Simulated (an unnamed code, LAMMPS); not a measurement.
# Forces and charges in aqueous K+ and HSO4-, 1.0 mol of salt per kg of water at 300 K (172 atoms)

Aim: energy, forces, charges and density of states of aqueous K+ and HSO4-, 1.0 mol of salt per kg of water at 300 K (172 atoms) at a fixed geometry.

Program: the unnamed code. Level of theory: Kohn-Sham DFT, r2SCAN+D4, PAW (set soft_2), plane waves. Results are calculated unless marked as measured.

## Step 1: Starting point

The cell holds 172 atoms: 59 O, 1 S, 111 H and 1 K. Its edges and angles: a = 11.993 Å, b = 11.993 Å, c = 11.993 Å, α = 90.0°, β = 90.0°, γ = 90.0°. 55 H2O, 1 K+, 1 HSO4- placed at random, at 1.08 g/cm³; overlaps pushed apart, then 10 ps at 420 K with Joung-Cheatham ions (J. Phys. Chem. B 112, 9020 (2008)); MMFF94 bonds, angles, torsions, charges and radii (Halgren, J. Comput. Chem. 17, 490 (1996)) in harmonic and 12-6 forms; SPC/E water (Berendsen, Grigera and Straatsma, J. Phys. Chem. 91, 6269 (1987)); charges of ions scaled by 0.85. Snapshot after 20 ps at 300 K and fixed volume.

Before any run, some limits are plain. The network of contacts between molecules at the start is that of the classical potential that made the cell, and needn't be the one that DFT or experiment would give. The concentration wasn't checked against solubility and may exceed it. The density was typed from a rule of thumb and may lie off the real one at this temperature. Only the Γ point is sampled, in a cell whose shortest periodic width is 12 Å.

## Step 2: The classical run that made the cell

A classical potential supplies the starting structure, since it reaches far longer times than DFT.

This step: classical MD, Joung-Cheatham ions (J. Phys. Chem. B 112, 9020 (2008)); MMFF94 bonds, angles, torsions, charges and radii (Halgren, J. Comput. Chem. 17, 490 (1996)) in harmonic and 12-6 forms; SPC/E water (Berendsen, Grigera and Straatsma, J. Phys. Chem. 91, 6269 (1987)); charges of ions scaled by 0.85 (LAMMPS 22 Jul 2025 - Update 4).

File in.lmp:

```
# aqueous K+ and HSO4-, 1.0 mol of salt per kg of water
units real
atom_style full
boundary p p p
bond_style harmonic
angle_style harmonic
dihedral_style opls
improper_style harmonic
special_bonds lj 0 0 0.5 coul 0 0 0.75
read_data data.lmp
neigh_modify delay 0 every 1 check yes one 4000
comm_modify cutoff 12.0
timestep 0.5
thermo_style custom step time temp pe press density
thermo_modify norm yes
# push overlapping molecules apart
pair_style soft 2.6
pair_coeff * * 0.0
variable a equal ramp(1,60)
fix ad all adapt 1 pair soft a * * v_a
velocity all create 420 839833 mom yes dist gaussian
fix lim all nve/limit 0.03
fix lan all langevin 420 420 50 839834 zero yes
thermo 1000
run 3000 post no
unfix ad
pair_style lj/cut/coul/long 9.0
pair_modify mix arithmetic tail yes
pair_coeff 1 1 0.0763 3.0430   # O
pair_coeff 2 2 0.2681 3.4180   # S
pair_coeff 3 3 0.0763 3.0960   # O
pair_coeff 4 4 0.0100 1.2000   # H
pair_coeff 5 5 0.1553 3.1660   # O
pair_coeff 6 6 0.0000 1.0000   # H
# [... 20 lines left out ...]
compute msd all msd com yes
thermo 5000
fix md all nvt temp 300 300 100
run 20000 post no
print "== T300: mean square displacement over the hold $(c_msd[4]:%.2f) A^2"
unfix md
uncompute msd
write_dump all custom T300.dump id type xs ys zs modify sort id
```

Started as:

```console
> lmp -in in.lmp -log none -nocite
```

What it wrote:

```text
LAMMPS (22 Jul 2025 - Update 4)
Reading data file ...
  orthogonal box = (0 0 0) to (11.99258 11.99258 11.99258)
  172 atoms
  orthogonal box = (0 0 0) to (11.99258 11.99258 11.99258)
  115 bonds
  62 angles
  3 dihedrals
   Step          Time           Temp          PotEng         Press         Density
         0   0              420            0.30815723     9725.3237      1.0850012
      1000   500            384.79855      0.94397145     27088.422      1.0850012
      2000   1000           500.26762      0.91169029     41238.931      1.0850012
      3000   1500           347.92389      0.93216558     52400.073      1.0850012
PPPM initialization ...
WARNING: System is not charge neutral, net charge = -6e-05
  G vector (1/distance) = 0.30696745
  grid = 8 8 8
  estimated relative force accuracy = 5.3565257e-05
   Step          Time           Temp          PotEng         Press         Density
      3000   1500           347.92389     -0.096873842    41732.027      1.0850012
      3100   1550           347.92389     -5.0517314     -2168.779       1.0850012
      3200   1600           347.92389     -5.3659804     -3448.4272      1.0850012
      3300   1650           347.92389     -5.4482515     -1359.8244      1.0850012
[... 3 lines left out ...]
  Energy initial, next-to-last, final =
    -0.096873841781277  -5.44758379830448  -5.44825151712319
  Force two-norm initial, final = 704.22935 19.42733
  Iterations, force evaluations = 300 599
   Step          Time           Temp          PotEng         Press         Density
         0   0              420           -5.4482515     -386.14332      1.0850012
      1000   500            402.32191     -4.1573662      5299.3618      1.0850012
      2000   1000           410.11048     -3.9084082      2845.0054      1.0850012
   Step          Time           Temp          PotEng         Press         Density
      2000   1000           604.55942     -4.4203601     -6967.4645      1.0850012
[... 5 lines left out ...]
   Step          Time           Temp          PotEng         Press         Density
[... 4 lines left out ...]
   Step          Time           Temp          PotEng         Press         Density
[... 2 lines left out ...]
     25000   24000          329.45216     -4.6869641     -34.215237      1.0850012
     30000   29000          305.5963      -4.7363241      1187.025       1.0850012
     35000   34000          365.1136      -4.6701733      747.96058      1.0850012
     37000   36000          280.92194     -4.7493903     -247.92572      1.0850012
== T300: mean square displacement over the hold 22.05 A^2
```

The input also reads data.lmp (atoms, bonds and types; not printed here).

## Step 3: Plane-wave single point

The electrons are solved once, with the atoms held.

File input.yaml:

```yaml
crystal:
  lattice:
    - [11.99258, 0.0, 0.0]
    - [0.0, 11.99258, 0.0]
    - [0.0, 0.0, 11.99258]
  atoms:
    - { symbol: O, position: [0.05287, 0.97556, 0.48236] }
    - { symbol: S, position: [0.99544, 0.95752, 0.6051] }
    - { symbol: O, position: [0.87602, 0.95746, 0.5891] }
    - { symbol: O, position: [0.04043, 0.84898, 0.63501] }
    - { symbol: O, position: [0.03553, 0.04566, 0.67502] }
    - { symbol: H, position: [0.13317, 0.97278, 0.48895] }
    - { symbol: O, position: [0.66524, 0.84093, 0.55539] }
    - { symbol: H, position: [0.61325, 0.88454, 0.50693] }
    - { symbol: H, position: [0.73504, 0.88483, 0.56784] }
    - { symbol: O, position: [0.17404, 0.29607, 0.49147] }
    - { symbol: H, position: [0.24197, 0.31718, 0.44795] }
    - { symbol: H, position: [0.19644, 0.27251, 0.56825] }
    - { symbol: O, position: [0.20134, 0.1045, 0.34068] }
    - { symbol: H, position: [0.26411, 0.12557, 0.28999] }
    - { symbol: H, position: [0.17121, 0.17296, 0.37754] }
    - { symbol: O, position: [0.2701, 0.94719, 0.56485] }
    - { symbol: H, position: [0.31718, 0.96642, 0.63093] }
    - { symbol: H, position: [0.3143, 0.95836, 0.49503] }
    - { symbol: O, position: [0.20974, 0.53799, 0.36309] }
    - { symbol: H, position: [0.14732, 0.59312, 0.35893] }
    - { symbol: H, position: [0.18003, 0.46129, 0.3494] }
    - { symbol: O, position: [0.76817, 0.27277, 0.6128] }
    - { symbol: H, position: [0.78201, 0.19807, 0.64717] }
    - { symbol: H, position: [0.8386, 0.3009, 0.57814] }
    - { symbol: O, position: [0.64253, 0.15543, 0.98649] }
    - { symbol: H, position: [0.72572, 0.16068, 0.98436] }
    - { symbol: H, position: [0.61513, 0.1787, 0.06173] }
    - { symbol: O, position: [0.47724, 0.94577, 0.42593] }
    - { symbol: H, position: [0.50978, 0.01026, 0.38426] }
    - { symbol: H, position: [0.4472, 0.88997, 0.37174] }
    - { symbol: O, position: [0.44336, 0.83953, 0.23642] }
    - { symbol: H, position: [0.51902, 0.85671, 0.20587] }
    [... 134 atom lines left out ...]
    - { symbol: H, position: [0.879, 0.27128, 0.94662] }
    - { symbol: H, position: [0.8543, 0.15995, 0.8722] }
    - { symbol: O, position: [0.05588, 0.27656, 0.27791] }
    - { symbol: H, position: [0.01352, 0.2961, 0.34702] }
    - { symbol: H, position: [0.03338, 0.20054, 0.25208] }
    - { symbol: K, position: [0.19296, 0.72637, 0.57044] }
kpoints:
  mp_grid: { grid: [1, 1, 1] }
hamiltonian:
  xc: r2scan
  dispersion: d4
scf:
  occupations: { method: fixed }
output:
  forces: true
  stress: true
  populations: true
  dos:
    method: { smearing: { sigma: 0.1 } }
    de: 0.1
    projected: { site_lists: { H: [H], K: [K], O: [O], S: [S] } }
  eigenvalues: true
  write_density: true
  write_potential: true
  volumetric_format: npy
```

Started as:

```console
> dft run input.yaml --threads 8 --pin off --max-ram 15872MiB --backend cpu --events-out ev --progress --plain --runs-dir out
```

What it wrote:

```text
Engine: dft, aarch64-unknown-linux-gnu
Pseudopotentials: kind: paw
Pseudopotential: O, paw, valence charge 6, recommended cutoff 500 eV (meta_gga), O.paw
Pseudopotential: S, paw, valence charge 6, recommended cutoff 500 eV (meta_gga), S.paw
Pseudopotential: H, paw, valence charge 1, recommended cutoff 500 eV (meta_gga), H.paw
Pseudopotential: K, paw, valence charge 9, recommended cutoff 500 eV (meta_gga), K.paw
[... 6 lines on functional and potentials left out ...]
Crystal: 172 atoms, lattice volume = 1724.797 Å³
Basis set: ecut = 500 eV, 43819 PW (Γ), exchange–correlation on 360×360×360 points (64 copies of the dense FFT grid, shifted against one another)
Bands: 412, of which v1, the nominal top of the filled ones, is band 240 counted from 1 (239 counted from 0)
Symmetry: 1 space group operations
Space group: P1 (ITA 1), of the structure as read, at distance tolerance 1.2e-4 Å
k-points: 1
[... 12 lines on functional and potentials left out ...]
Initial density: superposition of atomic densities (neutral atoms: chi_scale 0, normalization atom), corrected by the library's trained network
Initial wavefunctions: pseudopotential atomic-orbital guess
Functional: x = r2scan, c = r2scan; τ floored in thin density (d = 2e-4 eV/Å³)
SCF iter   1: F=—  HF=-37785.820072 eV  |F-HF|=—  |Δ(HF+E_count)|=         —  Δρ=6.05e-3  dr2=6.21e-1  dr2_τ=7.73e0  ethr=1.77e-3  ⟨swp⟩=5.0  Hψ=1554  notcnv=0  defer=170
preconditioner: auto → Resta (q_TF=auto, 2.204 Å⁻¹)  ε∞=2.1  [insulator: Δε(μ)=4.877 eV  Ē_g=18.827 eV  n_scr=304 (ndim 8)  ℏωp=19.5 eV  f_vac=0.268  ε∞_Penn≈2.1]
SCF iter   2: F=—  HF=-37783.369929 eV  |F-HF|=—  |Δ(HF+E_count)|=    2.45e0  Δρ=3.55e-3  dr2=9.45e-2  dr2_τ=2.12e-2  ethr=1.29e-4  ⟨swp⟩=3.0  Hψ=722  notcnv=0  defer=170
SCF iter   3: F=—  HF=-37783.344303 eV  |F-HF|=—  |Δ(HF+E_count)|=   2.56e-2  Δρ=1.38e-3  dr2=2.33e-2  dr2_τ=1.81e-3  ethr=1.97e-5  ⟨swp⟩=3.0  Hψ=489  notcnv=0  defer=170
SCF iter   4: F=—  HF=-37783.358850 eV  |F-HF|=—  |Δ(HF+E_count)|=   1.45e-2  Δρ=2.77e-4  dr2=1.10e-3  dr2_τ=1.83e-4  ethr=4.84e-6  ⟨swp⟩=3.0  Hψ=489  notcnv=0  defer=170
SCF iter   5: F=—  HF=-37783.359252 eV  |F-HF|=—  |Δ(HF+E_count)|=   4.02e-4  Δρ=1.36e-4  dr2=2.85e-4  dr2_τ=3.65e-5  ethr=2.28e-7  ⟨swp⟩=3.0  Hψ=551  notcnv=0  defer=170
SCF iter   6: F=—  HF=-37783.359416 eV  |F-HF|=—  |Δ(HF+E_count)|=   1.64e-4  Δρ=4.93e-5  dr2=5.12e-5  dr2_τ=4.10e-6  ethr=5.94e-8  ⟨swp⟩=3.0  Hψ=489  notcnv=0  defer=169
SCF iter   7: F=—  HF=-37783.359860 eV  |F-HF|=—  |Δ(HF+E_count)|=   4.44e-4  Δρ=2.11e-5  dr2=7.19e-6  dr2_τ=6.10e-7  ethr=1.07e-8  ⟨swp⟩=3.0  Hψ=654  notcnv=0  defer=165
SCF iter   8: F=—  HF=-37783.359870 eV  |F-HF|=—  |Δ(HF+E_count)|=   1.01e-5  Δρ=8.67e-6  dr2=9.34e-7  dr2_τ=1.15e-7  ethr=1.50e-9  ⟨swp⟩=3.0  Hψ=605  notcnv=0  defer=166
SCF iter   9: F=-37783.359872 eV  HF=-37783.359871 eV  |F-HF|=2.33e-7  |Δ(HF+E_count)|=   1.73e-6  Δρ=1.92e-6  dr2=6.88e-8  dr2_τ=7.54e-9  ethr=2.08e-11  ⟨swp⟩=23.0  Hψ=4479  notcnv=0
SCF 1 converged in 9 iterations: F = -37783.359872 eV  dr2 = 6.88e-8
  greatest PAW one-centre occupation: 0.989 electrons in one spin orbital (limit 2), on the K atom at site 171 (counted from 0), in its partial waves of l = 0
WARN: The input density's exchange-correlation potential varies sharply where the density is thin. Do not read a vacuum level from v_tot or v_xc, or from such a field of the output density. On a cell that repeats whose density bears no net charge and no dipole along the vacuum's axis use v_es (v_loc + v_h of the components); [...]
SCF converged after 9 iterations
Free energy (F): -37783.359872 eV
Harris-Foulkes:  -37783.359871 eV  (|F-HF|=2.33e-7)
Internal energy: -37783.359872 eV  (E = F + TS)
E sigma→0 (E₀):  -37783.359872 eV
Fermi energy:    -2.443938 eV
--- Per-component energies (eV) ---
  E_band       = -4910.088524
  E_kinetic    = 12244.353181
  E_local      = -39080.405175  (includes V_loc(G=0)·N_el)
  E_nonlocal   = 3029.328008
  E_hartree    = 14293.523616
  E_xc         = -5490.855852
  E_vxc        = -7904.937772  (∫ρ·V_xc dr)
  E_paw        = -10926.372492  (= ΣΔE_a)
  E_vpaw       = -2327.013172  (= ΣTr[D̂ρ^β])
  E_aug_tail   = 0.014524  (compensation charges beyond the density's cutoff)
  E_vtau       = 541.534179  (kinetic-family band-sum trace: ∫τ·v_τ [+ j·A + Jᵃ·Aᵃ] dr)
  E_ewald      = -11848.138064
  E_disp       = -2.617152  (pairwise vdW)
  E_core_change = -2.190466  (= ΣΔE_core)
  E_smearing   = -0.000000  (= −TS)
  E_closure    = 0.000000  (closes the sum)
  Σ components = -37783.359872   (vs F -37783.359872, Δ=0.00e0)
--- Forces (eV/Å), atoms counted from 1 ---
  atom   1  O     -2.42016411     0.50126273     0.62622367
  atom   2  S      3.16883673    -1.69393674    -2.17546665
  atom   3  O     -0.04985226    -0.00537077    -0.77847638
  atom   4  O     -0.77681646    -0.20195527     1.02555632
  atom   5  O     -0.35722569     0.95603584     1.06650543
  atom   6  H      0.57765798     0.11664657     0.58111271
  atom   7  O      0.28372286     0.84282772    -0.43224908
  atom   8  H      0.72383093    -0.22306016     0.65953533
  atom   9  H     -1.47836257    -0.61166126    -0.16000026
  atom  10  O      0.38994417     0.20512378     0.04818101
  atom  11  H     -0.50217366    -0.51486101     1.05759688
  atom  12  H      0.09659395    -0.18835818    -1.01838682
  atom  13  O      0.93598110     0.45617007    -0.48287422
  atom  14  H     -1.16354616     0.00850332     1.18627149
[...]
atom 171  H     -0.06670475     1.00909875     0.13147831
  atom 172  K      0.25283411    -0.21550342    -0.31881295
  max |Σ_I F_I| component: 9.92e-5 eV/Å
--- Stress (GPa, compression-positive) ---
       -4.441947      -0.029878      -0.086414
       -0.029877      -3.279790      -0.105429
       -0.086417      -0.105427      -4.688674
  P = ⅓ Tr σ = -4.1368 GPa (-41.368 kbar)
--- Band table (eV) ---
  k-point 0: bands = ["-30.8199", "-26.9924", "-23.3935", "-23.0888", [... 396 levels ...], "11.5896", "11.6275", "11.6485", "11.6817", "11.7344", "11.7822", "11.8137", "11.8381", "11.8537", "11.8777", "11.9542", "12.0171"]
--- Löwdin populations: 172 sites ---
  site symbol       q [e]
     0      O      6.6855
     1      S      3.4508
     2      O      6.7411
[...]
171      K      8.1442
  spilling = 0.011154 (of n_electrons = 480.000000)
```

Wall time 35 s (8 threads of Arm Neoverse V2, shared host); peak memory 4.8 GiB.

The program notes that the exchange-correlation potential is rough where the density is thin.

Read from the output:

* free energy: -37783.3599 eV
* free energy per atom: -219.6707 eV/atom
* SCF cycles: 9
* pressure: -4.137 GPa
* r.m.s. force component: 0.7346 eV/Å
* longest force: 4.2 eV/Å
* Fermi energy: -2.444 eV
* gap (highest filled to lowest empty level): 4.784 eV
* spilling of the projection: 0.01115

Neighbours are counted within 1.21 Å (H-O), 3.15 Å (O-K), 2.02 Å (O-S).

Length of the force by element and coordination:

| element | coordination | atoms | mean length of the force (eV/Å) | spread | least | most |
| --- | --- | --- | --- | --- | --- | --- |
| H | all | 111 | 1.28 | 0.344 | 0.346 | 1.92 |
| K | all | 1 | 0.460 | 0 | 0.460 | 0.460 |
| O | all | 59 | 0.986 | 0.391 | 0.219 | 2.55 |
| O | 1 | 2 | 1.13 | 0.348 | 0.780 | 1.48 |
| O | 2 | 53 | 0.993 | 0.383 | 0.219 | 2.55 |
| O | 3 | 4 | 0.825 | 0.460 | 0.311 | 1.45 |
| S | all | 1 | 4.20 | 0 | 4.20 | 4.20 |

Löwdin charges by element and coordination (they lack the spilled electrons, 0.031 e an atom on average):

| element | coordination | atoms | mean charge (e) | spread | least | most |
| --- | --- | --- | --- | --- | --- | --- |
| H | all | 111 | 0.397 | 0.01 | 0.376 | 0.421 |
| K | all | 1 | 0.856 | 0 | 0.856 | 0.856 |
| O | all | 59 | -0.715 | 0.0284 | -0.822 | -0.663 |
| O | 1 | 2 | -0.756 | 0.0146 | -0.770 | -0.741 |
| O | 2 | 53 | -0.711 | 0.0272 | -0.822 | -0.663 |
| O | 3 | 4 | -0.739 | 0.0196 | -0.757 | -0.706 |
| S | all | 1 | 2.55 | 0 | 2.55 | 2.55 |

Density of states as counts of states in windows of 1 eV (from the Fermi level), total and the larger projections:

| from (eV) | to (eV) | total | O p | H s |
| --- | --- | --- | --- | --- |
| -10 | -9 | 0.4 | 0.2 | 0.0 |
| -9 | -8 | 1.7 | 1.0 | 0.3 |
| -8 | -7 | 42.6 | 29.2 | 12.3 |
| -7 | -6 | 64.0 | 44.6 | 17.6 |
| -6 | -5 | 7.7 | 5.3 | 1.6 |
| -5 | -4 | 17.7 | 13.7 | 2.0 |
| -4 | -3 | 45.3 | 37.1 | 3.6 |
| -3 | -2 | 47.0 | 41.0 | 2.0 |
| -2 | -1 | 63.6 | 61.7 | 0.5 |
| -1 | 0 | 59.9 | 59.0 | 0.2 |
| 0 | 1 | 2.4 | 2.4 | 0.0 |
| 1 | 4 | 0.0 | 0.0 | 0.0 |
| 4 | 5 | 2.0 | 0.1 | 1.2 |

With fixed occupations the program's Fermi level is the highest filled level; weight inside the gap is the broadening of levels at its edges.

Between -26 and -10 eV lie 126 more states.

The levels nearest the highest filled one (over half full), pooled over k-points and spins:

| level less the highest filled one (eV) | occupation |
| --- | --- |
| -0.253 | 2 |
| -0.236 | 2 |
| -0.211 | 2 |
| -0.183 | 2 |
| -0.0185 | 2 |
| 0 | 2 |
| 4.78 | 0 |
| 5.91 | 0 |
| 6.17 | 0 |
| 6.25 | 0 |
| 6.27 | 0 |
| 6.41 | 0 |

Electrostatic potential energy in the bc plane at fractional x = 0.180, with atoms of O and H and K within 0.2 Å of it. With pseudopotentials it is smooth inside the atoms' cores, unlike the true potential.

Ten even steps from '0' (-38 eV) to '9' (5 eV), each cell a mean:
```
9999999999999999999999878999999999
2599999999999999999999989999999985
0289999999999999999999999999999982
5799999999999999999999999999999997
9999999999999999999999999999999999
9999999999999987689999999999999999
9999854699999972035899999999999999
9998600189999997300399998899999999
9999843699999999722699864468999999
9999999974799999999998610026899999
9999999961379999999998610016899999
9999999960028999999998753358999988
8999999961018999999999988889999988
9999988997679999998999999999999999
9974421799999986631268999999999999
9930025899999871010158999999999999
8963379999999987787899999999999998
4899999998889999999999999999999971
7999999995038999999999999999999655
9999999997568999999999999999998668
9999999999999999999999999999997238
9999999999999999999999999999998668
9999999999999999999999999999999999
9999999999999999999999999999999999
```
Columns run along b (12.0 Å; values clipped at the 3rd and 97th percentile), rows up along c (12.0 Å). Atoms in or near the plane, at fractional coordinates: O at (0.30, 0.49), H at (0.27, 0.57), H at (0.17, 0.38), H at (0.46, 0.35), H at (0.31, 0.21), H at (0.46, 0.72), H at (0.98, 0.25), H at (0.93, 0.13), K at (0.73, 0.57).

Valence density in the bc plane at fractional x = 0.180, with atoms of O and H and K within 0.2 Å of it. It is the smooth field of the valence electrons, not physical close to the nuclei.

Ten steps, logarithmic in the rise over the least value, from '0' (0.0 e/Å³) to '9' (5.4 e/Å³), each cell a mean:
```
4322100000000000000013566421000123
8752100000000000000012455320001257
9852100000000000000001222100001368
7642000000000000000000000000000246
3211001000000001110000000000000012
1001233321111123433210000000000000
0012578742100136777631000000000000
0013699852100125799852112210000000
0013578742100013688742356653101111
1101234344421012344322589975211222
2100011357753100011112589985212233
2100001369985210000001367763101233
1100011369985210111110122321000122
1123333346653111345431001110000001
1367776322211124678863111111000000
2589986311000136789864111221000001
3478863211110013456542101111101122
4334431112331001122210000001123456
4211100125653100000000000000135676
3100000124653100000000000000135665
2100000012322100000000000000024664
1011100001110000000000000000012432
0111100000000001111001111100001110
1111100000000001111112444310000001
```
Columns run along b (12.0 Å), rows up along c (12.0 Å). Atoms in or near the plane, at fractional coordinates: O at (0.30, 0.49), H at (0.27, 0.57), H at (0.17, 0.38), H at (0.46, 0.35), H at (0.31, 0.21), H at (0.46, 0.72), H at (0.98, 0.25), H at (0.93, 0.13), K at (0.73, 0.57).

Mean Löwdin charges: H +0.40, K +0.86, O -0.71, S +2.55 e (they miss 1.1 % of the electrons, so they add up to more than the cell's charge). The largest share in the top eV of filled states is O p (99 % of the projected weight), and in the lowest eV of empty states H s (66 % of the projected weight).

[end of part 1 of 2]

[Logs are printed without paths, hosts, clocks, repeated set-up lines and the standing remarks that a program may print on its own settings, such as how far it seeks lower states.]

[Hosts, paths, dates, database ids (printed as entryN), source tags and the programs' standing remarks are cut or masked in the printed files.]

[The MMFF94 radii named for the starting cell were scaled by 0.96; in molecules described by MMFF94, hydrogen bound to N, O or S took a small fixed 12-6 site in their place.]
